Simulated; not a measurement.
**H_O (+1) in a 54-atom cell of SrO (Fm-3m)**

Aim: the structure, spin and electronic states of H_O in SrO (Fm-3m) with charge +1. The model is a cell of 54 host atoms with 1 O taken out and 1 H put in.

Method: plane-wave PAW DFT, r2SCAN; relaxation and single points of a defect supercell at fixed charge in a uniform background.

## Step 1: The starting structure

The cell holds 54 atoms: 27 Sr, 26 O and 1 H. Cell: a = 10.947 Å, b = 10.947 Å, c = 10.947 Å, α = 60.0°, β = 60.0°, γ = 60.0°. It derives from SrO (space group Fm-3m). Nearest the centre at fractional (0.667, 0.667, 0.333): H52 at 0.00 Å, Sr27 at 2.58 Å, Sr33 at 2.58 Å, Sr31 at 2.58 Å, Sr43 at 2.58 Å, Sr45 at 2.58 Å, Sr49 at 2.58 Å, O46 at 3.65 Å. The cell carries charge +1.

As a file:

```xyz
54
Lattice="0.0000 7.7404 7.7404 7.7404 0.0000 7.7404 7.7404 7.7404 0.0000" Properties=species:S:1:pos:R:3 pbc="T T T"
Sr    2.5801    2.5801    2.5801
O     0.0000    0.0000    0.0000
Sr    5.1603    5.1603    2.5801
O     2.5801    2.5801    0.0000
Sr    7.7404    7.7404    2.5801
O     5.1603    5.1603    0.0000
Sr    5.1603    2.5801    5.1603
O     2.5801    0.0000    2.5801
Sr    7.7404    5.1603    5.1603
O     5.1603    2.5801    2.5801
Sr   10.3205    7.7404    5.1603
O     7.7404    5.1603    2.5801
Sr    7.7404    2.5801    7.7404
O     5.1603    0.0000    5.1603
Sr   10.3205    5.1603    7.7404
O     7.7404    2.5801    5.1603
Sr   12.9007    7.7404    7.7404
O    10.3205    5.1603    5.1603
Sr    2.5801    5.1603    5.1603
O     0.0000    2.5801    2.5801
Sr    5.1603    7.7404    5.1603
O     2.5801    5.1603    2.5801
Sr    7.7404   10.3205    5.1603
O     5.1603    7.7404    2.5801
Sr    5.1603    5.1603    7.7404
O     2.5801    2.5801    5.1603
Sr    7.7404    7.7404    7.7404
O     5.1603    5.1603    5.1603
Sr   10.3205   10.3205    7.7404
O     7.7404    7.7404    5.1603
Sr    7.7404    5.1603   10.3205
O     5.1603    2.5801    7.7404
Sr   10.3205    7.7404   10.3205
O     7.7404    5.1603    7.7404
Sr   12.9007   10.3205   10.3205
O    10.3205    7.7404    7.7404
Sr    2.5801    7.7404    7.7404
O     0.0000    5.1603    5.1603
Sr    5.1603   10.3205    7.7404
O     2.5801    7.7404    5.1603
Sr    7.7404   12.9007    7.7404
O     5.1603   10.3205    5.1603
Sr    5.1603    7.7404   10.3205
O     2.5801    5.1603    7.7404
Sr    7.7404   10.3205   10.3205
O     5.1603    7.7404    7.7404
Sr   10.3205   12.9007   10.3205
O     7.7404   10.3205    7.7404
Sr    7.7404    7.7404   12.9007
O     5.1603    5.1603   10.3205
Sr   10.3205   10.3205   12.9007
H     7.7404    7.7404   10.3205
Sr   12.9007   12.9007   12.9007
O    10.3205   10.3205   10.3205
```

Screening for the image-charge correction: ε∞ = 3.86, ε0 = 21.43, computed on the host (DFPT, PBEsol, on the r2SCAN cell), and a cell off the functional's own equilibrium shifts the ionic part.

The cell's shortest repeat is 10.9 Å.

## Step 2: Relaxation, r2SCAN

Random displacements of about 0.05 Å break the site symmetry at the start, so that the relaxation can reach a distorted minimum if there is one. Forces are taken at one point at (¼, ¼, ¼). The cell holds 1 electron fewer than the neutral one, with a uniform background that keeps it neutral on the whole.

qp1.relax/input.yaml

```yaml
crystal:
  lattice:
    - [0.0, 2.58013597, 2.58013597]
    - [2.58013597, 0.0, 2.58013597]
    - [2.58013597, 2.58013597, 0.0]
  atoms:
    - { symbol: Sr, position: [0.5, 0.5, 0.5] }
    - { symbol: O, position: [0.0, 0.0, 0.0] }
  supercell: [3, 3, 3]
  defects: [{ substitution: { at: 51, symbol: H } }]
total_charge: 1
basis:
  ecutwfc: 500
  xc_grid: 2
hamiltonian:
  xc: r2scan
  pseudopotentials: { kind: paw, paw: { folder: soft_1 } }
kpoints:
  mp_grid: { grid: [1, 1, 1], shift: [0.25, 0.25, 0.25] }
scf:
  occupations: { method: fixed }
  max_iter: 60
output:
  forces: true
  charged_corrections: { epsilon: 3.86, static_epsilon: 21.43 }
relax:
  f_tol: 0.02
  max_steps: 80
  random_displacement: { amplitude: 0.05, seed: 9740 }
checkpoint:
  write: "../qp1.relax.run"
  compress: false
  write_wavefunctions: true
  write_every: 100000
```

Run with:

```console
$ dft run input.yaml --threads 4 --pin off --max-ram 15073MiB --backend cpu --events-out ev --progress --plain --runs-dir out
```

Numbers of over 12 decimals in the logs are rounded to 6 here.

Output:

```text
[... repeated set-up lines and file paths are left out, and long positions are rounded to six places ...]
Engine: dft, aarch64-unknown-linux-gnu
Pseudopotentials: kind: paw
Pseudopotential: Sr, paw, valence charge 10, recommended cutoff 500 eV (meta_gga), soft_1/Sr.paw
Pseudopotential: O, paw, valence charge 6, recommended cutoff 500 eV (meta_gga), soft_1/O.paw
Pseudopotential: H, paw, valence charge 1, recommended cutoff 500 eV (meta_gga), soft_1/H.paw
Functional definition: r2SCAN
  parameter k0 = 0.174
  parameter k1 = 0.065
  parameter a1 = 4.9479
  exchange = r2scan_x(k0 = k0, k1 = k1, a1 = a1)
  correlation = r2scan_c
Crystal: 54 atoms, lattice volume = 927.516 Å³
Basis set: ecut = 500 eV, 23505 PW (Γ), exchange–correlation on 160×160×160 points (8 copies of the dense FFT grid, shifted against one another)
Bands: 267, of which v1, the nominal top of the filled ones, is band 213 counted from 1 (212 counted from 0)
Symmetry: 1 space group operations
k-points: 1
Non-local potential: Sr, projectors of the file, l = 0: 3, l = 1: 2, l = 2: 2
Non-local potential: O, projectors of the file, l = 0: 2, l = 1: 2, l = 2: 1
Non-local potential: H, projectors of the file, l = 0: 2, l = 1: 1
PAW form: soft (Blöchl's): semilocal exchange-correlation on the pseudo side does not see the compensation charge
PAW frozen core: Sr, regenerated for the run's functional (the file was generated under x = pbe(κ = 0.804, μ = 0.219515), c = pbe(β = 0.066725))
PAW frozen core: O, regenerated for the run's functional (the file was generated under x = pbe(κ = 0.804, μ = 0.219515), c = pbe(β = 0.066725))
PAW one-centre angular grid: Sr, 302 points (default); XC on 160 Gauss nodes
PAW one-centre angular grid: O, 302 points (default); XC on 160 Gauss nodes
PAW one-centre angular grid: H, 302 points (default); XC on 160 Gauss nodes
Initial density: superposition of atomic densities (chi_scale 0.1, normalization cell, long waves kept (reshape's long-wave potential 0.32 eV rms))
Initial wavefunctions: pseudopotential atomic-orbital guess
Functional: x = r2scan, c = r2scan; τ floored in thin density (d = 2e-4 eV/Å³)
SCF iter   1: F=—  HF=-110886.187400 eV  |F-HF|=—  |Δ(HF+E_count)|=         —  Δρ=7.41e-2  dr2=4.24e1  dr2_τ=1.83e0  ethr=3.10e-3  ⟨swp⟩=11.0  Hψ=1261  notcnv=0  defer=51
preconditioner: auto → Resta (q_TF=auto, 2.396 Å⁻¹)  ε∞=3.1  [insulator: Δε(μ)=2.655 eV  Ē_g=16.107 eV  n_scr=180 (ndim 8)  ℏωp=23.5 eV  f_vac=0.000  ε∞_Penn≈3.1]
SCF iter   2: F=—  HF=-110884.908198 eV  |F-HF|=—  |Δ(HF+E_count)|=    1.28e0  Δρ=3.08e-2  dr2=1.10e1  dr2_τ=1.36e0  ethr=3.10e-3  ⟨swp⟩=5.0  Hψ=541  notcnv=0  defer=51
SCF iter   3: F=—  HF=-110884.518837 eV  |F-HF|=—  |Δ(HF+E_count)|=   3.89e-1  Δρ=1.59e-2  dr2=2.60e0  dr2_τ=1.35e-1  ethr=2.59e-3  ⟨swp⟩=2.0  Hψ=349  notcnv=0  defer=50
SCF iter   4: F=—  HF=-110885.292752 eV  |F-HF|=—  |Δ(HF+E_count)|=   7.74e-1  Δρ=4.01e-3  dr2=1.37e-1  dr2_τ=1.20e-2  ethr=6.10e-4  ⟨swp⟩=5.0  Hψ=516  notcnv=0  defer=50
SCF iter   5: F=—  HF=-110885.327682 eV  |F-HF|=—  |Δ(HF+E_count)|=   3.49e-2  Δρ=2.15e-3  dr2=3.58e-2  dr2_τ=3.92e-3  ethr=3.22e-5  ⟨swp⟩=7.0  Hψ=402  notcnv=0  defer=52
SCF iter   6: F=—  HF=-110885.321672 eV  |F-HF|=—  |Δ(HF+E_count)|=   6.01e-3  Δρ=4.49e-4  dr2=1.07e-3  dr2_τ=1.76e-4  ethr=8.40e-6  ⟨swp⟩=2.0  Hψ=456  notcnv=0  defer=52
SCF iter   7: F=—  HF=-110885.324219 eV  |F-HF|=—  |Δ(HF+E_count)|=   2.55e-3  Δρ=8.39e-5  dr2=4.00e-5  dr2_τ=6.24e-6  ethr=2.50e-7  ⟨swp⟩=3.0  Hψ=435  notcnv=0  defer=52
SCF iter   8: F=—  HF=-110885.324251 eV  |F-HF|=—  |Δ(HF+E_count)|=   3.21e-5  Δρ=4.76e-5  dr2=1.69e-5  dr2_τ=1.84e-6  ethr=2.35e-9  ⟨swp⟩=5.0  Hψ=989  notcnv=0
SCF iter   9: F=-110885.324248 eV  HF=-110885.324249 eV  |F-HF|=1.35e-7  |Δ(HF+E_count)|=   2.81e-6  Δρ=9.19e-6  dr2=5.95e-7  dr2_τ=9.27e-8  ethr=2.35e-9  ⟨swp⟩=5.0  Hψ=761  notcnv=0
SCF 1 converged in 9 iterations: F = -110885.324248 eV  dr2 = 5.95e-7
  greatest PAW one-centre occupation: 0.989 electrons in one spin orbital (limit 2), on the Sr atom at site 4 (counted from 0), in its partial waves of l = 0
relax step   1: F+E_penalty+E_count = -110885.32424848 eV  Δ(F+E_penalty+E_count) = +0.000e0 eV  max|allowed force component| = 1.369e0 eV/Å  Δτ_max = 0.0000 Å  (9 SCF iters, dr2 threshold 1.00e-5 eV, accepted)
[... the SCF cycles and remarks between the steps are left out from here to the last step ...]
relax step   2: F+E_penalty+E_count = -110885.63443714 eV  Δ(F+E_penalty+E_count) = -3.102e-1 eV  max|allowed force component| = 1.481e0 eV/Å  Δτ_max = 0.1949 Å  (7 SCF iters, dr2 threshold 1.00e-4 eV, accepted)
relax step   3: F+E_penalty+E_count = -110886.19393856 eV  Δ(F+E_penalty+E_count) = -5.595e-1 eV  max|allowed force component| = 4.040e-2 eV/Å  Δτ_max = 0.1025 Å  (6 SCF iters, dr2 threshold 1.00e-4 eV, accepted)
relax step   4: F+E_penalty+E_count = -110886.19394815 eV  Δ(F+E_penalty+E_count) = -9.590e-6 eV  max|allowed force component| = 4.138e-2 eV/Å  Δτ_max = 0.0000 Å  (4 SCF iters, accepted)
SCF iter   1: F=—  HF=-110886.190770 eV  |F-HF|=—  |Δ(HF+E_count)|=         —  Δρ=4.99e-4  dr2=2.03e-3  dr2_τ=2.03e-2  ethr=9.50e-6  ⟨swp⟩=7.0  Hψ=650  notcnv=0  defer=51
SCF iter   2: F=—  HF=-110886.193899 eV  |F-HF|=—  |Δ(HF+E_count)|=   3.13e-3  Δρ=2.49e-4  dr2=5.75e-4  dr2_τ=2.63e-5  ethr=4.76e-7  ⟨swp⟩=2.0  Hψ=500  notcnv=0  defer=51
SCF iter   3: F=—  HF=-110886.193783 eV  |F-HF|=—  |Δ(HF+E_count)|=   1.16e-4  Δρ=1.11e-4  dr2=9.18e-5  dr2_τ=1.33e-5  ethr=1.35e-7  ⟨swp⟩=2.0  Hψ=379  notcnv=0  defer=51
SCF iter   4: F=—  HF=-110886.195566 eV  |F-HF|=—  |Δ(HF+E_count)|=   1.78e-3  Δρ=3.32e-5  dr2=7.74e-6  dr2_τ=1.32e-6  ethr=2.15e-8  ⟨swp⟩=2.0  Hψ=405  notcnv=0  defer=51
SCF iter   5: F=—  HF=-110886.195570 eV  |F-HF|=—  |Δ(HF+E_count)|=   3.28e-6  Δρ=1.05e-5  dr2=7.45e-7  dr2_τ=8.78e-8  ethr=1.82e-9  ⟨swp⟩=2.0  Hψ=391  notcnv=0  defer=51
SCF iter   6: F=-110886.195570 eV  HF=-110886.195570 eV  |F-HF|=1.50e-8  |Δ(HF+E_count)|=   5.61e-7  Δρ=2.42e-6  dr2=4.06e-8  dr2_τ=3.54e-9  ethr=2.35e-11  ⟨swp⟩=4.0  Hψ=1125  notcnv=0
SCF 5 converged in 6 iterations: F = -110886.195570 eV  dr2 = 4.06e-8
relax step   5: F+E_penalty+E_count = -110886.19557024 eV  Δ(F+E_penalty+E_count) = -1.622e-3 eV  max|allowed force component| = 8.667e-3 eV/Å  Δτ_max = 0.0165 Å  (6 SCF iters, accepted)
NSCF: frozen V_eff on 1 k-points
the band table was solved once a step of the walk had ended and its energy, with any forces and stress, was formed, with the checks that follow a solve (1417 applications of the Hamiltonian). They found nothing against the state; [...]
iter 1 solved again at ethr=9.54e-12 eV; its pass at ethr=3.10e-3 eV (dr2=4.07e-8 eV) is discarded
SCF iter   1: F=—  HF=-110886.195570 eV  |F-HF|=—  |Δ(HF+E_count)|=         —  Δρ=2.42e-6  dr2=4.06e-8  dr2_τ=3.55e-9  ethr=9.54e-12  ⟨swp⟩=1.0  Hψ=745  notcnv=0
SCF iter   2: F=-110886.195570 eV  HF=-110886.195570 eV  |F-HF|=9.72e-9  |Δ(HF+E_count)|=   1.46e-8  Δρ=1.31e-6  dr2=1.28e-8  dr2_τ=1.18e-9  ethr=9.53e-12  ⟨swp⟩=4.0  Hψ=723  notcnv=0
SCF 6 converged in 2 iterations: F = -110886.195570 eV  dr2 = 1.28e-8
NSCF: frozen V_eff on 1 k-points
the band table was solved once a step of the walk had ended and its energy, with any forces and stress, was formed, with the checks that follow a solve (954 applications of the Hamiltonian). They found nothing against the state; [...]
SCF converged after 2 iterations
Free energy (F): -110886.195570 eV
Harris-Foulkes:  -110886.195570 eV  (|F-HF|=9.72e-9)
Internal energy: -110886.195570 eV  (E = F + TS)
E sigma→0 (E₀):  -110886.195570 eV
Fermi energy:    7.423894 eV
--- Per-component energies (eV) ---
  E_band       = -1947.436204
  E_kinetic    = 10781.303121
  E_local      = -24029.805599  (includes V_loc(G=0)·N_el)
  E_nonlocal   = 7620.944812
  E_hartree    = 6468.393868
  E_xc         = -6356.687046
  E_vxc        = -7343.407857  (∫ρ·V_xc dr)
  E_paw        = -77495.719645  (= ΣΔE_a)
  E_vpaw       = -2333.356475  (= ΣTr[D̂ρ^β])
  E_aug_tail   = 0.007124  (compensation charges beyond the density's cutoff)
  E_vtau       = 420.088909  (kinetic-family band-sum trace: ∫τ·v_τ [+ j·A + Jᵃ·Aᵃ] dr)
  E_ewald      = -27869.858757
  E_core_change = -4.773447  (= ΣΔE_core)
  E_smearing   = -0.000000  (= −TS)
  E_closure    = 0.000000  (closes the sum)
  E_deformation_potential = 18.508516  (in the stress; not in F)
  Σ components = -110886.195570   (vs F -110886.195570, Δ=0.00e0)
--- Forces (eV/Å), atoms counted from 1 ---
  atom   1  Sr     0.00014039    -0.00110672     0.00014201
  atom   2  O     -0.00204734    -0.00304119     0.00073118
  [... 24 atoms left out ...]
  atom  27  Sr    -0.00088100    -0.00685903    -0.00067556
  [... 3 atoms left out ...]
  atom  31  Sr     0.00196302    -0.00171655    -0.00745104
  [... 1 atom left out ...]
  atom  33  Sr     0.00142579    -0.00000250     0.00056621
  [... 2 atoms left out ...]
  atom  36  O      0.00054377     0.00009105    -0.00116874
  [... 6 atoms left out ...]
  atom  43  Sr    -0.00121225     0.00190135    -0.00350728
  [... 1 atom left out ...]
  atom  45  Sr     0.00005565     0.00071377     0.00537124
  [... 2 atoms left out ...]
  atom  48  O     -0.00026575     0.00158586    -0.00028323
  atom  49  Sr     0.00200081     0.00867590     0.00194664
  [... 2 atoms left out ...]
  atom  52  H      0.00213048    -0.00046112     0.00091581
  [... 1 atom left out ...]
  atom  54  O     -0.00062678    -0.00067344     0.00057268
  max |Σ_I F_I| component: 6.99e-4 eV/Å
--- Charged-cell corrections in eV (Makov–Payne, q = +1.000 e, ε = 21.430) ---
  F (periodic)     = -110886.195570  (uncorrected; the corrections below are reported, never added to it)
  E_corr1          = +0.099502  (monopole, q²α_M/2εL)
  F Makov-Payne    = -110886.096068  (F + E_corr1; no measured alignment; for a localised charge, not one spread in a band: unchecked)
  no potential alignment in this run, which stands beside a crystal: run the host's input off dft write-host-input, and read the two finished runs by dft place-levels (neither reads a slab, a wire or a sheet, whose cell leaves a vacuum)
--- Band table (eV) ---
  k-point 0: bands = ["-25.9813", "-25.9481", "-25.9436", "-25.9434", [... 259 left out ...] "15.4825", "15.4980", "15.4982", "15.5720"]
--- Relaxed structure (5 steps of the walk, 5 accepted, 0 SCFs on fresh bases) ---
  F+E_penalty+E_count = -110886.19557024 eV   max|allowed force component| = 8.667e-3 eV/Å
  atoms:
    - { symbol: Sr, position: [0.166014, 0.166762, 0.166858] }
    - { symbol: O, position: [-0.001027, -0.000254, -0.000119] }
    [... 24 atoms left out ...]
    - { symbol: Sr, position: [0.492680, 0.493330, 0.506270] }
    [... 3 atoms left out ...]
    - { symbol: Sr, position: [0.492709, 0.840042, 0.159475] }
    [... 1 atom left out ...]
    - { symbol: Sr, position: [0.492804, 0.840124, 0.506349] }
    [... 2 atoms left out ...]
    - { symbol: O, position: [0.335327, 0.666769, 0.663679] }
    [... 6 atoms left out ...]
    - { symbol: Sr, position: [0.839266, 0.493430, 0.159514] }
    [... 1 atom left out ...]
    - { symbol: Sr, position: [0.839323, 0.493488, 0.506411] }
    [... 2 atoms left out ...]
    - { symbol: O, position: [0.665964, 0.336046, 0.663721] }
    - { symbol: Sr, position: [0.839320, 0.840234, 0.159619] }
    [... 2 atoms left out ...]
    - { symbol: H, position: [0.666068, 0.666684, 0.332906] }
    [... 1 atom left out ...]
    - { symbol: O, position: [0.666036, 0.666776, 0.663792] }
```

Wall time 1.7 min (4 threads of Arm Neoverse V2, shared host); peak memory 2.2 GiB.

Relaxation path:

| step | energy less that of the first step (eV) | largest force component (eV/Å) |
| --- | --- | --- |
| 1 | 0.0000 | 1.3686 |
| 2 | -0.3102 | 1.4810 |
| 3 | -0.8697 | 0.0404 |
| 4 | -0.8697 | 0.0414 |
| 5 | -0.8713 | 0.0087 |

The atoms that moved most (Å, from the sites as typed, ahead of the random displacement, the mean shift of all atoms taken out):

| atom | dx | dy | dz | length |
| --- | --- | --- | --- | --- |
| Sr43 | -0.104 | -0.001 | -0.001 | 0.104 |
| Sr45 | 0.001 | 0.104 | 0.000 | 0.104 |
| Sr31 | -0.002 | -0.104 | 0.000 | 0.104 |
| Sr27 | -0.001 | 0.000 | -0.104 | 0.104 |
| Sr49 | 0.001 | 0.000 | 0.104 | 0.104 |
| Sr33 | 0.104 | 0.002 | 0.001 | 0.104 |
| O22 | -0.021 | 0.021 | 0.000 | 0.029 |
| O10 | 0.021 | -0.020 | 0.000 | 0.029 |

The largest force component ends at 0.0087 eV/Å, within the tolerance of 0.02 eV/Å. The energy fell by 0.87 eV, counted from the randomly displaced start.

Neighbours of H52 at the end:

| atom | distance (Å) |
| --- | --- |
| Sr43 | 2.683 |
| Sr27 | 2.684 |
| Sr45 | 2.684 |
| Sr31 | 2.684 |
| Sr49 | 2.684 |
| Sr33 | 2.685 |
| O10 | 3.619 |
| O14 | 3.620 |
| O46 | 3.620 |
| O48 | 3.620 |
| O22 | 3.620 |
| O36 | 3.621 |
| O38 | 3.621 |
| O50 | 3.621 |
| O16 | 3.621 |
| O34 | 3.621 |

(Continued in part 2 of 2.)

[Logs are printed without paths, hosts, clocks, repeated set-up lines and the standing remarks that a program may print on its own settings, such as how far it seeks lower states.]

[Hosts, paths, dates, database ids (printed as entryN), source tags and the programs' standing remarks are cut or masked in the printed files.]

[A defect's name tells the site on which it was built; relaxed atoms can leave that site.]

[For some hosts the program warned that the k-mesh of the response run may be too coarse for force constants and the static dielectric constant; such warnings are not shown here.]
